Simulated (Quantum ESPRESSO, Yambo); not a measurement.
Related calculations, starting from MgF2 (Sellaite).

```cif
data_structure
_symmetry_space_group_name_H-M 'P 1'
_symmetry_Int_Tables_number 1
_cell_length_a 4.6250
_cell_length_b 4.6250
_cell_length_c 3.0520
_cell_angle_alpha 90.000
_cell_angle_beta 90.000
_cell_angle_gamma 90.000
_cell_volume 65.28
loop_
_atom_site_label
_atom_site_type_symbol
_atom_site_fract_x
_atom_site_fract_y
_atom_site_fract_z
_atom_site_occupancy
Mg1 Mg 0.00000 0.00000 0.00000 1
Mg2 Mg 0.50000 0.50000 0.50000 1
F3 F 0.30300 0.30300 0.00000 1
F4 F 0.19700 0.80300 0.50000 1
F5 F 0.69700 0.69700 0.00000 1
F6 F 0.80300 0.19700 0.50000 1
```

The cell and positions come from the Crystallography Open Database and are kept as given unless a step says otherwise.

G0W0 on PBE (4×4×4 mesh, Godby-Needs plasmon pole) with the bands raised and the other setting held. Program: Yambo 5.3.0.

```
                             run  1000 / bands  G0W0 gap (eV)
296 bands, screening to 122.5 eV         3.378         11.122
218 bands, screening to 122.5 eV         4.587         11.109
150 bands, screening to 122.5 eV         6.667         11.106
 92 bands, screening to 122.5 eV         10.87         11.164
 39 bands, screening to 122.5 eV         25.64         11.955
```

Question: Fit the values against 1000 / bands by a straight line and predict the withheld run, 58 bands, screening to 122.5 eV (1000 / bands = 17.24). How good is the prediction?

Least squares: the means are x = 10.23 and y = 11.291 eV; Σ(x − x̄)(y − ȳ) = 13 and Σ(x − x̄)² = 329.4, so the slope is 0.03947.

G0W0: 10.888 +0.0395 x eV, with an r.m.s. residual of 0.090 eV. It predicts 11.568 eV; the run gave 11.368 eV, a miss of −0.200 eV, 24 % of the range of the series. The form is too simple for this series: the cheapest rung is not yet where the law holds.

With all rows in place the slope between neighbours lies between -0.01031 and +0.06987, so the series is no line and its intercept is not to be trusted.

Bands and cutoff are coupled, so one setting never gives the basis limit.

Limits: not at the basis limit; coarse k mesh.

Wall times in the study that this comes from, which may hold more runs than are used here (PBE, MgF2, 6 atoms, cutoff 76 Ry), on shared hosts:

| program | run | k-mesh | bands | screening cutoff | frequencies | hardware | wall time |
| --- | --- | --- | --- | --- | --- | --- | --- |
| Quantum ESPRESSO's pw.x | SCF | 4×4×6 | – | – | – | 8 MPI ranks of Arm Neoverse V2 | 12 s |
| Quantum ESPRESSO's pw.x | states at fixed density | 4×4×4 | 296 | – | – | 8 MPI ranks of Arm Neoverse V2 | 63 s |

Each time is that of one step. Some steps read the files of earlier runs, which need not all be listed here.

[Paths, hosts, dates, memory and timing lines, banners, echoed tables and standing remarks are left out of the program output.]

[Logs are printed without paths, hosts, clocks, repeated set-up lines and the standing remarks that a program may print on its own settings, such as how far it seeks lower states.]

[Runs of the session that timed out or met a known fault of the program may be left out.]

[Hosts, paths, dates, database ids (printed as entryN), source tags and the programs' standing remarks are cut or masked in the printed files.]

[This study's Quantum ESPRESSO runs used version 7.5.]
